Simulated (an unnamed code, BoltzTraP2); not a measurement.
# SiC (Moissanite 3C): band edges, effective masses and transport, part 3 of 3

Aim: where do the bands of SiC (Moissanite 3C) have their extrema, how heavy are electrons and holes, and what Seebeck coefficient follows?

unnamed code; DFT LDA, scalar-relativistic, plane waves, PAW.

So far, gap on the ground-state mesh (eV): step 2 (a first look on a coarse mesh) 1.32; step 3 (relaxation) 1.30; step 5 (band mesh and path) 1.30; step 6 (curvature at the band edges) 1.30. Also hole density-of-states mass at 300 K (m_e): step 7 (Boltzmann transport at constant relaxation time) 3.43.

**8. The same bands in BoltzTraP2 (continued)**

Resolved: 1.6 or more steps of the interpolation mesh to the thermal or Fermi wavevector, and some 400 points in the thermal shell; interpolated between the rows of .condtens and .halltens to the stated doping; x, y and z agree. Transport, by row:

```csv
T (K),"doping (cm^-3, + holes)",mu - E_VBM (eV),S x (uV/K),sigma/tau x (1/(Ω m s)),kappa_e/tau x (W/(m K s)),"R_H xyz, B along z (cm³/C)",resolved by the mesh
300,-1.00e21,1.788,-26.4,7.48e19,5.98e14,-0.00598,no
300,-3.00e20,1.529,-45.5,2.60e19,1.85e14,-0.0192,no
300,-1.00e20,1.408,-87,8.81e18,6.17e13,-0.0598,no
300,-3.00e19,1.338,-162.9,2.86e18,1.63e13,-0.189,no
300,-1.00e19,1.298,-249,9.69e17,5.24e12,-0.56,no
300,-1.00e18,1.233,-443.6,9.74e16,5.09e11,-5.59,no
300,1.00e18,0.1313,632.1,4.92e16,2.34e11,4.87,no
300,1.00e19,0.0712,433.9,4.91e17,2.36e12,0.486,no
300,3.00e19,0.0417,339.8,1.46e18,7.14e12,0.161,no
300,1.00e20,0.0064,238.7,4.79e18,2.44e13,0.0472,no
300,3.00e20,-0.0337,153.4,1.36e19,7.57e13,0.0149,no
300,1.00e21,-0.106,81,4.06e19,2.78e14,0.0042,no
600,-1.00e21,1.783,-43.4,7.73e19,1.10e15,-0.00571,yes
600,-3.00e20,1.519,-88.7,2.57e19,3.34e14,-0.0192,no
600,-1.00e20,1.388,-154.9,8.86e18,1.08e14,-0.0582,no
600,-3.00e19,1.297,-244.8,2.72e18,3.12e13,-0.193,yes
600,-1.00e19,1.232,-335.5,9.16e17,1.02e13,-0.575,yes
600,-1.00e18,1.109,-532.1,9.20e16,1.01e12,-5.74,yes
600,1.00e18,0.3133,715.6,4.36e16,4.42e11,4.47,yes
600,1.00e19,0.1939,517.5,4.36e17,4.44e12,0.447,yes
600,3.00e19,0.1361,423.2,1.30e18,1.34e13,0.149,yes
600,1.00e20,0.0707,320.9,4.32e18,4.48e13,0.0442,yes
600,3.00e20,0.0047,230.2,1.27e19,1.37e14,0.0145,yes
600,1.00e21,-0.0897,140,4.05e19,4.73e14,0.00421,yes
900,-1.00e21,1.774,-64.4,7.67e19,1.57e15,-0.00569,yes
900,-3.00e20,1.502,-124.4,2.52e19,4.67e14,-0.0192,yes
900,-1.00e20,1.355,-200.9,8.68e18,1.51e14,-0.0579,yes
900,-3.00e19,1.238,-296.9,2.64e18,4.45e13,-0.193,yes
900,-1.00e19,1.146,-389.2,8.86e17,1.48e13,-0.578,yes
900,-1.00e18,0.9645,-583.8,8.92e16,1.84e12,-5.74,yes
900,1.00e18,0.5135,753.3,4.16e16,1.45e12,4.19,yes
900,1.00e19,0.3348,567.1,4.12e17,6.39e12,0.434,yes
900,3.00e19,0.2488,472.8,1.24e18,1.90e13,0.144,yes
900,1.00e20,0.1527,369.9,4.10e18,6.35e13,0.0432,yes
900,3.00e20,0.0596,277.5,1.22e19,1.92e14,0.0143,yes
900,1.00e21,-0.0614,181.2,3.96e19,6.58e14,0.00423,yes
```

Where its mesh resolves the carriers it lies within 2 µV/K of the own sums, in the mean over directions.

**9. A request that does not fit, k-mesh 10×10×10**

In this try the input is made faulty on purpose, to show what that does.

An input tried on the way.

This step: DFT LDA, scalar-relativistic, plane waves, PAW (unnamed code).

File input.yaml:

```yaml
crystal:
  lattice:
    - [0.0, 2.1644841104, 2.1644841104]
    - [2.1644841104, 0.0, 2.1644841104]
    - [2.1644841104, 2.1644841104, 0.0]
  atoms:
    - { symbol: Si, position: [0.0, 0.0, 0.0] }
    - { symbol: C, position: [0.75, 0.75, 0.75] }
kpoints:
  mp_grid: { grid: [10, 10, 10] }
hamiltonian:
  xc: lda
scf:
  occupations: { method: fixed }
output:
  forces: true
  stress: true
  eigenvalues: true
  boltztrap: { nscf_kmesh: [0, 12, 12] }
```

Started as:

```
$ dft run input.yaml --threads 2 --pin off --max-ram 5120MiB --backend cpu --events-out ev --progress --plain --runs-dir out
```

Numbers of over 12 decimals in the logs are rounded to 6 here.

Log:

```text
Error: YAML parse error: error: line 19 column 29: invalid value: integer `0`, expected a nonzero u8
  --> <input>:19:29
   |
17 |   stress: true
18 |   eigenvalues: true
19 |   boltztrap: { nscf_kmesh: [0, 12, 12] }
   |                             ^ invalid value: integer `0`, expected a nonzero u8
```

The job ended after 0.02 s (2 threads of Arm Neoverse V2, shared host; peak memory 0.022 GiB).

The program refused the input before any cycle.

The program's message: “Error: YAML parse error: error: line 19 column 29: invalid value: integer `0`, expected a nonzero u8
  --> <input>:19:29
   |
17 |   stress: true
18 |   eigenvalues: true
19 |   boltztrap: { nscf_kmes …”

The fault put into the input: a mesh division of zero.

**10. Another input tried**

In this try the input is made faulty on purpose, to show what that does.

input.yaml: that of step 9 with these lines changed.

```diff
@@ -18,2 +18,5 @@
   eigenvalues: true
-  boltztrap: { nscf_kmesh: [0, 12, 12] }
+phonons:
+  method: dfpt
+  qmesh: [2, 2, 2]
+  carrier_mobility: {}
```

Log:

```text
Error: invalid value for `phonons.carrier_mobility`: set with method: dfpt — the carriers' mobility is built on the displaced supercells of the finite-displacement method alone, not yet on the responses; remove carrier_mobility or use method: fd, without the keys that are dfpt's alone (method's entry in the input reference names them)
```

It took 0.02 s on 2 threads; peak memory 0.031 GiB.

The input was rejected at the start.

The program's message: “Error: invalid value for `phonons.carrier_mobility`: set with method: dfpt — the carriers' mobility is built on the displaced supercells of the finite-displacement method alone, not yet on the respons …”

The fault put into the input: carrier mobility asked with linear response; it is built on displaced supercells, so the method must be fd.

**11. What came out**

- gap: 1.300 eV, indirect
- valence-band maximum: Γ
- conduction-band minimum: X
- electron masses (mₑ): 0.226, 0.226, 0.676
- electron valleys: 3
- hole masses along [100], from the top branch down (mₑ): 0.592, 0.592, 0.389
- hole masses along [111], from the top branch down (mₑ): 1.66, 1.66, 0.211
- Seebeck coefficient at 300 K, n-type 1e19 cm⁻³ (x, y, z): -250, -250, -250 µV/K
- Seebeck coefficient at 300 K, p-type 1e19 cm⁻³ (x, y, z): 434, 434, 434 µV/K

**Reading.** SiC (Moissanite 3C) has an indirect gap of 1.30 eV at this level, from Γ to X, with conductivity masses of 0.29 mₑ (from the curvature) for electrons and 0.58 mₑ (thermal average) for holes. The conduction valley is anisotropic: its heaviest mass is 3.0 times its lightest. The valence top is 3-fold degenerate, so holes have several branches whose masses depend on direction. At 1e20 cm⁻³ and 300 K the power factor over τ is larger for holes, by a factor of 3.8; equal relaxation times are assumed, which favours heavy bands. At low doping and high temperature, carriers excited across this gap cut the Seebeck coefficient and raise the Lorenz number. BoltzTraP2 and the finer own interpolation differ by 0 µV/K in the median over 22 shared points, 1 at most. Between 1e17 and 1e18 cm⁻³ the Seebeck coefficient of holes falls by 198 µV/K, the (k/e) ln 10 = 198 µV/K a decade of a non-degenerate gas. Semilocal functionals usually give gaps that are too small, and light masses that are too light along with them. Without spin–orbit coupling the valence top is threefold; the coupling would split off one band and change the heavy-hole masses.

[Launcher and loader lines and one remark on files are left out of these logs.]

[Logs are printed without paths, hosts, clocks, repeated set-up lines and the standing remarks that a program may print on its own settings, such as how far it seeks lower states.]

[Hosts, paths, dates, database ids (printed as entryN), source tags and the programs' standing remarks are cut or masked in the printed files.]
